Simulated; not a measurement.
## Charge state +1 of Cr_Si in SiC (P6_3mc)

One charge state (+1) of a substitutional impurity in SiC (P6_3mc), run in a cell of 108 host atoms with 1 Si taken out and 1 Cr put in.

Program: an electronic-structure code. Level of theory: plane-wave PAW DFT, r2SCAN; relaxation and single points of a defect supercell at fixed charge in a uniform background. Results are calculated unless marked as measured.

## Step 1: The starting structure

The cell holds 108 atoms: 53 Si, 54 C and 1 Cr. Its edges and angles: a = 9.236 Å, b = 9.236 Å, c = 15.108 Å, α = 90.0°, β = 90.0°, γ = 120.0°. It derives from SiC (space group P6_3mc). Nearest the centre at fractional (0.667, 0.667, 0.500): Cr101 at 0.00 Å, C71 at 1.89 Å, C107 at 1.89 Å, C59 at 1.89 Å, C104 at 1.89 Å, Si77 at 3.08 Å, Si53 at 3.08 Å, Si5 at 3.08 Å. The cell carries charge +1.

Screening for the image-charge correction: ε∞ = (7.09, 7.09, 7.35), ε0 = (10.43, 10.43, 10.95), computed on the host (DFPT, PBEsol, on the r2SCAN cell), and a cell off the functional's own equilibrium shifts the ionic part.

The cell's shortest repeat is 9.2 Å.

Spin is on, and the cell's moment is fixed at 1 μB.

## Step 2: Relaxation, r2SCAN

Random displacements of about 0.05 Å break the site symmetry at the start, so that the relaxation can reach a distorted minimum if there is one. Forces are taken at one point at (¼, ¼, ¼). The cell holds 1 electron fewer than the neutral one, with a uniform background that keeps it neutral on the whole. The electron count is odd, so at least one spin is unpaired; this run locks the moment at 1 μB.

The input, qp1_M1.relax/input.yaml:

```yaml
crystal:
  lattice:
    - [3.07866498, 0.0, 0.0]
    - [-1.53933249, 2.66620208, 0.0]
    - [0.0, 0.0, 15.1078644]
  atoms:
    - { symbol: Si, position: [0.33333333, 0.66666667, 0.8329854] }
    - { symbol: Si, position: [0.66666667, 0.33333333, 0.3329854] }
    - { symbol: Si, position: [0.66666667, 0.33333333, 0.66650102] }
    - { symbol: Si, position: [0.33333333, 0.66666667, 0.16650102] }
    - { symbol: Si, position: [0.0, 0.0, 0.49972248] }
    - { symbol: Si, position: [0.0, 0.0, 0.99972248] }
    - { symbol: C, position: [0.0, 0.0, 0.87436694] }
    - { symbol: C, position: [0.0, 0.0, 0.37436694] }
    - { symbol: C, position: [0.33333333, 0.66666667, 0.70799668] }
    - { symbol: C, position: [0.66666667, 0.33333333, 0.20799668] }
    - { symbol: C, position: [0.66666667, 0.33333333, 0.54152848] }
    - { symbol: C, position: [0.33333333, 0.66666667, 0.04152848] }
  supercell: [3, 3, 1]
  defects: [{ substitution: { at: 100, symbol: Cr } }]
total_charge: 1
basis:
  ecutwfc: 500
  xc_grid: 2
hamiltonian:
  xc: r2scan
  pseudopotentials: { kind: paw, paw: { folder: soft_1 } }
kpoints:
  mp_grid: { grid: [1, 1, 1], shift: [0.25, 0.25, 0.25] }
magnetization:
  spin_polarized: true
  initial_magnetization: 1
  spin_locking: { lock_magnetization: hard }
scf:
  occupations: { method: fixed }
  max_iter: 60
output:
  forces: true
  charged_corrections:
    epsilon: [7.09, 7.09, 7.35]
    static_epsilon: [10.43, 10.43, 10.95]
relax:
  f_tol: 0.02
  max_steps: 80
  random_displacement: { amplitude: 0.05, seed: 213 }
checkpoint:
  write: "../qp1_M1.relax.run"
  compress: false
  write_wavefunctions: true
  write_every: 100000
```

Launch:

```console
$ dft run input.yaml --threads 4 --pin off --max-ram 15073MiB --backend cpu --events-out ev --progress --plain --runs-dir out
```

Numbers of over 12 decimals in the logs are rounded to 6 here.

The log of the run:

```text
[... repeated set-up lines and file paths are left out, and long positions are rounded to six places ...]
Warning: This run holds its total moment fixed (magnetization.spin_locking.lock_magnetization: hard) and mixes its density by anderson or broyden (scf.mixing.algorithm, typed or taken by auto). [...]
Engine: dft, aarch64-unknown-linux-gnu
Pseudopotentials: kind: paw
Pseudopotential: Si, paw, valence charge 4, recommended cutoff 500 eV (meta_gga), soft_1/Si.paw
Pseudopotential: C, paw, valence charge 4, recommended cutoff 500 eV (meta_gga), soft_1/C.paw
Pseudopotential: Cr, paw, valence charge 14, recommended cutoff 500 eV (meta_gga), soft_1/Cr.paw
Functional definition: r2SCAN
  parameter k0 = 0.174
  parameter k1 = 0.065
  parameter a1 = 4.9479
  exchange = r2scan_x(k0 = k0, k1 = k1, a1 = a1)
  correlation = r2scan_c
Crystal: 108 atoms, lattice volume = 1116.095 Å³
Basis set: ecut = 500 eV, 28399 PW (Γ), exchange–correlation on 144×144×240 points (8 copies of the dense FFT grid, shifted against one another)
Bands: 329, of which v1, the nominal top of the filled ones, is band 221 counted from 1 (220 counted from 0)
Symmetry: 1 space group operations
k-points: 1
Non-local potential: Si, projectors of the file, l = 0: 2, l = 1: 2, l = 2: 1
Non-local potential: C, projectors of the file, l = 0: 2, l = 1: 2, l = 2: 1
Non-local potential: Cr, projectors of the file, l = 0: 3, l = 1: 2, l = 2: 3, l = 3: 1
PAW form: soft (Blöchl's): semilocal exchange-correlation on the pseudo side does not see the compensation charge
PAW frozen core: Si, regenerated for the run's functional (the file was generated under x = pbe(κ = 0.804, μ = 0.219515), c = pbe(β = 0.066725))
PAW frozen core: C, regenerated for the run's functional (the file was generated under x = pbe(κ = 0.804, μ = 0.219515), c = pbe(β = 0.066725))
PAW frozen core: Cr, regenerated for the run's functional (the file was generated under x = pbe(κ = 0.804, μ = 0.219515), c = pbe(β = 0.066725))
PAW one-centre angular grid: Si, 302 points (default); XC on 160 Gauss nodes
PAW one-centre angular grid: C, 302 points (default); XC on 219 of its mesh's 2255 points in the sphere
PAW one-centre angular grid: Cr, 590 points (default); XC on 160 Gauss nodes
Initial density: superposition of atomic densities (chi_scale 0.1, normalization cell, long waves kept (reshape's long-wave potential 0.41 eV rms))
Starting moments: Σ|m| = 1 μB on 108 of 108 sites
Initial wavefunctions: pseudopotential atomic-orbital guess
Functional: x = r2scan, c = r2scan; τ floored in thin density (d = 2e-4 eV/Å³)
SCF iter   1: F=—  HF=-50957.985954 eV  |F-HF|=—  |Δ(HF+E_count)|=         —  Δρ=7.59e-2 (↑7.32e-2 ↓7.59e-2)  dr2=3.03e2  dr2_τ=7.64e0  dr2_m=7.48e-1  M=1.000 μB ∫|m|=1.034 μB  β_m=1.20  ethr=3.10e-3  ⟨swp⟩=4.0  Hψ=2228  notcnv=0  defer=212
preconditioner: auto → Resta (q_TF=auto, 2.337 Å⁻¹)  ε∞=3.9  [insulator: Δε(μ)=0.043 eV  Ē_g=13.525 eV  n_scr=244 (ndim 8)  ℏωp=23.1 eV  f_vac=0.000  ε∞_Penn≈3.9]
spin=Collinear: Resta preconditioning applied to the charge; magnetization (m = ρ↑ − ρ↓) channel mixes plain (no charge-response kernel on spin).
SCF iter   2: F=—  HF=-50901.348849 eV  |F-HF|=—  |Δ(HF+E_count)|=    5.66e1  Δρ=4.94e-2 (↑4.79e-2 ↓4.94e-2)  dr2=1.55e2  dr2_τ=7.20e-1  dr2_m=3.64e-2  M=1.000 μB ∫|m|=1.211 μB  β_m=1.20  ethr=3.10e-3  ⟨swp⟩=3.0  Hψ=1129  notcnv=0  defer=212  κ⁻¹=1.0e0(r=1)
SCF iter   3: F=—  HF=-50892.084839 eV  |F-HF|=—  |Δ(HF+E_count)|=    9.26e0  Δρ=3.93e-2 (↑3.93e-2 ↓3.77e-2)  dr2=8.12e1  dr2_τ=4.12e-1  dr2_m=2.64e-2  M=1.000 μB ∫|m|=1.115 μB  β_m=1.20  ethr=3.10e-3  ⟨swp⟩=4.0  Hψ=1371  notcnv=0  defer=212  κ⁻¹=2.1e-1(r=2)
SCF iter   4: F=—  HF=-50883.664769 eV  |F-HF|=—  |Δ(HF+E_count)|=    8.42e0  Δρ=2.14e-2 (↑1.69e-2 ↓2.14e-2)  dr2=1.76e1  dr2_τ=7.84e-2  dr2_m=1.65e-1  M=1.000 μB ∫|m|=1.374 μB  β_m=1.20  ethr=3.10e-3  ⟨swp⟩=3.5  Hψ=1376  notcnv=0  defer=205  κ⁻¹=1.5e-2(r=3)
SCF iter   5: F=—  HF=-50883.026019 eV  |F-HF|=—  |Δ(HF+E_count)|=   6.39e-1  Δρ=1.01e-2 (↑1.00e-2 ↓1.01e-2)  dr2=3.42e0  dr2_τ=1.59e-2  dr2_m=2.65e-3  M=1.000 μB ∫|m|=1.412 μB  β_m=1.20  ethr=3.10e-3  ⟨swp⟩=3.0  Hψ=1358  notcnv=0  defer=211  κ⁻¹=1.6e-3(r=4)
SCF iter   6: F=—  HF=-50883.334682 eV  |F-HF|=—  |Δ(HF+E_count)|=   3.09e-1  Δρ=5.22e-3 (↑5.22e-3 ↓4.14e-3)  dr2=7.57e-1  dr2_τ=6.25e-3  dr2_m=1.73e-2  M=1.000 μB ∫|m|=1.564 μB  β_m=1.20  ethr=7.77e-4  ⟨swp⟩=3.0  Hψ=861  notcnv=0  defer=213  κ⁻¹=1.2e-3(r=5)
SCF iter   7: F=—  HF=-50883.448159 eV  |F-HF|=—  |Δ(HF+E_count)|=   1.13e-1  Δρ=1.98e-3 (↑1.98e-3 ↓1.65e-3)  dr2=3.01e-1  dr2_τ=1.09e-3  dr2_m=9.26e-4  M=1.000 μB ∫|m|=1.791 μB  β_m=1.20  ethr=1.72e-4  ⟨swp⟩=2.5  Hψ=896  notcnv=0  defer=213  κ⁻¹=8.3e-5(r=6)
SCF iter   8: F=—  HF=-50883.441674 eV  |F-HF|=—  |Δ(HF+E_count)|=   6.49e-3  Δρ=1.65e-3 (↑1.65e-3 ↓1.31e-3)  dr2=1.48e-1  dr2_τ=6.06e-4  dr2_m=4.81e-4  M=1.000 μB ∫|m|=1.815 μB  β_m=1.20  ethr=6.82e-5  ⟨swp⟩=2.0  Hψ=569  notcnv=0  defer=211  κ⁻¹=4.7e-5(r=7)
SCF iter   9: F=—  HF=-50883.448087 eV  |F-HF|=—  |Δ(HF+E_count)|=   6.41e-3  Δρ=6.54e-4 (↑6.54e-4 ↓3.72e-4)  dr2=1.16e-2  dr2_τ=8.72e-5  dr2_m=7.39e-4  M=1.000 μB ∫|m|=1.842 μB  β_m=1.20  ethr=3.36e-5  ⟨swp⟩=3.5  Hψ=900  notcnv=0  defer=213  κ⁻¹=3.6e-6(r=8)
SCF iter  10: F=—  HF=-50883.451434 eV  |F-HF|=—  |Δ(HF+E_count)|=   3.35e-3  Δρ=2.56e-4 (↑2.39e-4 ↓2.56e-4)  dr2=1.79e-3  dr2_τ=1.22e-5  dr2_m=7.45e-5  M=1.000 μB ∫|m|=1.834 μB  β_m=1.20  ethr=2.63e-6  ⟨swp⟩=2.5  Hψ=896  notcnv=0  defer=213  κ⁻¹=3.2e-6(r=8)
SCF iter  11: F=—  HF=-50883.452111 eV  |F-HF|=—  |Δ(HF+E_count)|=   6.78e-4  Δρ=2.95e-4 (↑2.95e-4 ↓1.27e-4)  dr2=1.24e-3  dr2_τ=1.79e-5  dr2_m=2.44e-4  M=1.000 μB ∫|m|=1.848 μB  β_m=1.20  ethr=4.06e-7  ⟨swp⟩=2.0  Hψ=1102  notcnv=0  defer=213  κ⁻¹=4.0e-6(r=8)
SCF iter  12: F=—  HF=-50883.452519 eV  |F-HF|=—  |Δ(HF+E_count)|=   4.08e-4  Δρ=4.76e-5 (↑4.76e-5 ↓3.22e-5)  dr2=3.77e-5  dr2_τ=6.27e-7  dr2_m=6.10e-6  M=1.000 μB ∫|m|=1.873 μB  β_m=1.20  ethr=2.81e-7  ⟨swp⟩=2.0  Hψ=895  notcnv=0  defer=213  κ⁻¹=1.6e-6(r=8)
SCF iter  13: F=—  HF=-50883.452625 eV  |F-HF|=—  |Δ(HF+E_count)|=   1.05e-4  Δρ=3.64e-5 (↑3.64e-5 ↓1.92e-5)  dr2=1.75e-5  dr2_τ=1.71e-7  dr2_m=4.29e-6  M=1.000 μB ∫|m|=1.883 μB  β_m=1.20  ethr=2.27e-9  ⟨swp⟩=4.0  Hψ=1799  notcnv=0  κ⁻¹=1.2e-6(r=8)
SCF iter  14: F=—  HF=-50883.452661 eV  |F-HF|=—  |Δ(HF+E_count)|=   3.63e-5  Δρ=2.23e-5 (↑2.23e-5 ↓1.47e-5)  dr2=4.29e-6  dr2_τ=7.48e-8  dr2_m=1.29e-6  M=1.000 μB ∫|m|=1.888 μB  β_m=1.20  ethr=2.27e-9  ⟨swp⟩=3.5  Hψ=1560  notcnv=0  κ⁻¹=1.3e-6(r=8)
[...]
relax step   4: F+E_penalty+E_count = -50886.84812391 eV  Δ(F+E_penalty+E_count) = -3.649e-2 eV  max|allowed force component| = 1.305e-1 eV/Å  Δτ_max = 0.0148 Å  (7 SCF iters, dr2 threshold 8.05e-6 eV, accepted)
relax step   5: F+E_penalty+E_count = -50886.84981273 eV  Δ(F+E_penalty+E_count) = -1.689e-3 eV  max|allowed force component| = 5.238e-2 eV/Å  Δτ_max = 0.0037 Å  (7 SCF iters, dr2 threshold 1.29e-6 eV, accepted)
relax step   6: F+E_penalty+E_count = -50886.85001514 eV  Δ(F+E_penalty+E_count) = -2.024e-4 eV  max|allowed force component| = 1.103e-2 eV/Å  Δτ_max = 0.0019 Å  (6 SCF iters, dr2 threshold 4.41e-7 eV, accepted)
iter 1 solved again at ethr=4.75e-11 eV; its pass at ethr=3.10e-3 eV (dr2=2.09e-7 eV) is discarded
SCF iter   1: F=—  HF=-50886.850015 eV  |F-HF|=—  |Δ(HF+E_count)|=         —  Δρ=2.76e-6 (↑2.76e-6 ↓2.47e-6)  dr2=2.09e-7  dr2_τ=1.41e-9  dr2_m=5.18e-9  M=1.000 μB ∫|m|=1.711 μB  β_m=1.20  ethr=4.75e-11  ⟨swp⟩=1.0  Hψ=1482  notcnv=0  defer=208
SCF iter   2: F=—  HF=-50886.850015 eV  |F-HF|=—  |Δ(HF+E_count)|=   3.29e-8  Δρ=1.98e-6 (↑1.98e-6 ↓1.95e-6)  dr2=1.19e-7  dr2_τ=7.73e-10  dr2_m=1.94e-10  M=1.000 μB ∫|m|=1.711 μB  β_m=1.20  ethr=4.74e-11  ⟨swp⟩=1.5  Hψ=451  notcnv=0  defer=208  κ⁻¹=1.0e0(r=1)
SCF iter   3: F=-50886.850015 eV  HF=-50886.850015 eV  |F-HF|=1.85e-9  |Δ(HF+E_count)|=   3.69e-8  Δρ=1.52e-6 (↑1.52e-6 ↓1.23e-6)  dr2=6.63e-8  dr2_τ=4.65e-10  dr2_m=1.02e-9  M=1.000 μB ∫|m|=1.711 μB  ethr=2.27e-11  ⟨swp⟩=3.0  Hψ=1452  notcnv=0
SCF 7 converged in 3 iterations: F = -50886.850015 eV  dr2 = 6.63e-8
relax step   7: F+E_penalty+E_count = -50886.85001517 eV  Δ(F+E_penalty+E_count) = -3.387e-8 eV  max|allowed force component| = 1.117e-2 eV/Å  Δτ_max = 0.0000 Å  (3 SCF iters, accepted)
NSCF: frozen V_eff on 1 k-points
the band table was solved once a step of the walk had ended and its energy, with any forces and stress, was formed, with the checks that follow a solve (3570 applications of the Hamiltonian). They found nothing against the state; [...]
iter 1 solved again at ethr=1.51e-11 eV; its pass at ethr=3.10e-3 eV (dr2=6.67e-8 eV) is discarded
SCF iter   1: F=—  HF=-50886.850015 eV  |F-HF|=—  |Δ(HF+E_count)|=         —  Δρ=1.52e-6 (↑1.52e-6 ↓1.23e-6)  dr2=6.61e-8  dr2_τ=4.65e-10  dr2_m=1.02e-9  M=1.000 μB ∫|m|=1.711 μB  β_m=1.20  ethr=1.51e-11  ⟨swp⟩=1.0  Hψ=1830  notcnv=0
SCF iter   2: F=-50886.850015 eV  HF=-50886.850015 eV  |F-HF|=1.53e-10  |Δ(HF+E_count)|=   8.45e-9  Δρ=1.13e-6 (↑1.13e-6 ↓1.03e-6)  dr2=4.17e-8  dr2_τ=2.89e-10  dr2_m=1.37e-10  M=1.000 μB ∫|m|=1.711 μB  ethr=1.50e-11  ⟨swp⟩=3.0  Hψ=1243  notcnv=0
SCF 8 converged in 2 iterations: F = -50886.850015 eV  dr2 = 4.17e-8
NSCF: frozen V_eff on 1 k-points
the band table was solved once a step of the walk had ended and its energy, with any forces and stress, was formed, with the checks that follow a solve (2113 applications of the Hamiltonian). They found nothing against the state; [...]
SCF converged after 2 iterations
Stability not checked: this state was not tested for a lower state beside it, because the mixer in use, unlike msr1, does not test its closes by its own steps (another_mixer; see scf.mixing.algorithm and scf.lower_state_search)
Magnetization: 1.0000 μB (221.0000 up, 220.0000 down)
Absolute magnetization: 1.7136 μB (∫|ρ↑−ρ↓|, with the PAW one-centre terms)
Spin contamination: 0.0686 ħ² per cell (⟨S²⟩ above its minimum at these occupations)
Per-site moments (μB) at R_I (Å): [(3.3219442072413636e-6, 0.775260), (1.3485486307421813e-5, 0.775220), (0.000413878, 0.775008), [... 105 left out ...]
Free energy (F): -50886.850015 eV
Harris-Foulkes:  -50886.850015 eV  (|F-HF|=1.53e-10)
Internal energy: -50886.850015 eV  (E = F + TS)
E sigma→0 (E₀):  -50886.850015 eV
Fermi energy:    9.299856 (↑ 9.299856, ↓ 9.155978) eV
--- Per-component energies (eV) ---
  E_band       = 1072.980751
  E_kinetic    = 7447.700491
  E_local      = -7624.383874  (includes V_loc(G=0)·N_el)
  E_nonlocal   = 2399.173235
  E_hartree    = 2893.039638
  E_xc         = -5523.692646
  E_vxc        = -6456.183460  (∫ρ·V_xc dr)
  E_paw        = -34183.232536  (= ΣΔE_a)
  E_vpaw       = -783.403199  (= ΣTr[D̂ρ^β])
  E_aug_tail   = 0.001148  (compensation charges beyond the density's cutoff)
  E_vtau       = 304.004216  (kinetic-family band-sum trace: ∫τ·v_τ [+ j·A + Jᵃ·Aᵃ] dr)
  E_ewald      = -16289.794400
  E_core_change = -5.661071  (= ΣΔE_core)
  E_smearing   = -0.000000  (= −TS)
  E_closure    = 0.000000  (closes the sum)
  E_deformation_potential = 18.150438  (in the stress; not in F)
  Σ components = -50886.850015   (vs F -50886.850015, Δ=0.00e0)
--- Forces (eV/Å), atoms counted from 1 ---
  atom   1  Si    -0.00005440    -0.00043725     0.00003121
  atom   2  Si     0.00020731    -0.00005678    -0.00065158
  [... 2 atoms left out ...]
  atom   5  Si    -0.00139624    -0.00579928     0.00150568
  [... 23 atoms left out ...]
  atom  29  Si    -0.00142894    -0.00051041     0.00175768
  [... 23 atoms left out ...]
  atom  53  Si    -0.00508807    -0.00465761    -0.00190884
  [... 5 atoms left out ...]
  atom  59  C      0.00296666     0.01134200    -0.00385950
  [... 5 atoms left out ...]
  atom  65  Si    -0.00182095    -0.00210816    -0.00235184
  [... 5 atoms left out ...]
  atom  71  C      0.00076080     0.00388657    -0.00021292
  [... 5 atoms left out ...]
  atom  77  Si     0.00003223     0.00061167    -0.00231558
  [... 23 atoms left out ...]
  atom 101  Cr    -0.00780177    -0.01066737     0.00676426
  [... 2 atoms left out ...]
  atom 104  C      0.00251861     0.00138370    -0.00917266
  [... 2 atoms left out ...]
  atom 107  C      0.00516958     0.00483649    -0.00238961
  [... 1 atom left out ...]
  max |Σ_I F_I| component: 8.01e-2 eV/Å
--- Charged-cell corrections in eV (Makov–Payne, q = +1.000 e, ε = [10.430, 10.430, 10.950]) ---
  F (periodic)     = -50886.850015  (uncorrected; the corrections below are reported, never added to it)
  E_corr1          = +0.166523  (monopole, q²α_M/2ε̄L, of the cell on which ε is isotropic)
  F Makov-Payne    = -50886.683492  (F + E_corr1; no measured alignment; for a localised charge, not one spread in a band: unchecked)
  no potential alignment in this run, which stands beside a crystal: run the host's input off dft write-host-input, and read the two finished runs by dft place-levels (neither reads a slab, a wire or a sheet, whose cell leaves a vacuum)
--- Band table (eV) ---
  k-point 0 ↑: bands = ["-65.8364", "-36.0747", "-36.0184", "-35.9403", [... 321 left out ...] "18.1277", "18.1438", "18.1658", "18.2222"]
  k-point 0 ↓: bands = ["-64.2379", "-35.0780", "-34.1364", "-34.0299", [... 321 left out ...] "18.1301", "18.1504", "18.1682", "18.2228"]
--- Relaxed structure (7 steps of the walk, 7 accepted, 0 SCFs on fresh bases) ---
  F+E_penalty+E_count = -50886.85001517 eV   max|allowed force component| = 1.117e-2 eV/Å
  atoms:
    - { symbol: Si, position: [0.111677, 0.222075, 0.833376] }
    - { symbol: Si, position: [0.222126, 0.111597, 0.332551] }
    [... 2 atoms left out ...]
    - { symbol: Si, position: [0.000324, 0.002389, 0.499251] }
    [... 23 atoms left out ...]
    - { symbol: Si, position: [-9.849744499607072e-5, 0.664765, 0.498713] }
    [... 23 atoms left out ...]
    - { symbol: Si, position: [0.331464, 0.333459, 0.499281] }
    [... 5 atoms left out ...]
    - { symbol: C, position: [0.558830, 0.444869, 0.542943] }
    [... 5 atoms left out ...]
    - { symbol: Si, position: [0.329836, 0.665213, 0.498813] }
    [... 5 atoms left out ...]
    - { symbol: C, position: [0.553618, 0.780120, 0.540874] }
    [... 5 atoms left out ...]
    - { symbol: Si, position: [0.668525, 0.003902, 0.498811] }
    [... 23 atoms left out ...]
    - { symbol: Cr, position: [0.665536, 0.668354, 0.499283] }
    [... 2 atoms left out ...]
    - { symbol: C, position: [0.665790, 0.668059, 0.373926] }
    [... 2 atoms left out ...]
    - { symbol: C, position: [0.888790, 0.774835, 0.542865] }
    [... 1 atom left out ...]
```

It took 7.7 min on 4 threads of Arm Neoverse V2, shared host; peak memory 5.4 GiB; 30 min of CPU time.

The steps of the relaxation:

| step | energy less that of the first step (eV) | largest force component (eV/Å) |
| --- | --- | --- |
| 1 | 0.0000 | 2.0068 |
| 2 | -2.5525 | 1.1813 |
| 3 | -3.3589 | 0.3256 |
| 4 | -3.3954 | 0.1305 |
| 5 | -3.3971 | 0.0524 |
| 6 | -3.3973 | 0.0110 |
| 7 | -3.3973 | 0.0112 |

The atoms that moved most (Å, from the sites as typed, ahead of the random displacement, the mean shift of all atoms taken out):

| atom | dx | dy | dz | length |
| --- | --- | --- | --- | --- |
| Si62 | -0.035 | 0.020 | -0.009 | 0.042 |
| C71 | -0.029 | 0.017 | -0.012 | 0.035 |
| C59 | 0.028 | 0.001 | 0.020 | 0.034 |
| C107 | 0.012 | -0.026 | 0.019 | 0.034 |
| Si65 | -0.026 | -0.014 | -0.015 | 0.033 |
| Si77 | -0.001 | 0.029 | -0.015 | 0.033 |
| Si99 | -0.003 | -0.006 | 0.030 | 0.031 |
| Si51 | 0.004 | 0.006 | 0.030 | 0.031 |

The largest force component ends at 0.0112 eV/Å, within the tolerance of 0.02 eV/Å. The energy fell by 3.40 eV, counted from the randomly displaced start.

Neighbours of Cr101 at the end:

| atom | distance (Å) |
| --- | --- |
| C104 | 1.894 |
| C71 | 1.896 |
| C107 | 1.904 |
| C59 | 1.906 |
| Si77 | 3.085 |
| Si65 | 3.086 |
| Si5 | 3.089 |
| Si53 | 3.089 |
| Si63 | 3.092 |
| Si62 | 3.095 |
| Si98 | 3.098 |
| Si50 | 3.099 |
| Si29 | 3.105 |
| Si89 | 3.105 |
| Si99 | 3.117 |
| Si51 | 3.118 |

(Continued in part 2 of 2.)

[Logs are printed without paths, hosts, clocks, repeated set-up lines and the standing remarks that a program may print on its own settings, such as how far it seeks lower states.]

[Hosts, paths, dates, database ids (printed as entryN), source tags and the programs' standing remarks are cut or masked in the printed files.]

[A defect's name tells the site on which it was built; relaxed atoms can leave that site.]

[For some hosts the program warned that the k-mesh of the response run may be too coarse for force constants and the static dielectric constant; such warnings are not shown here.]
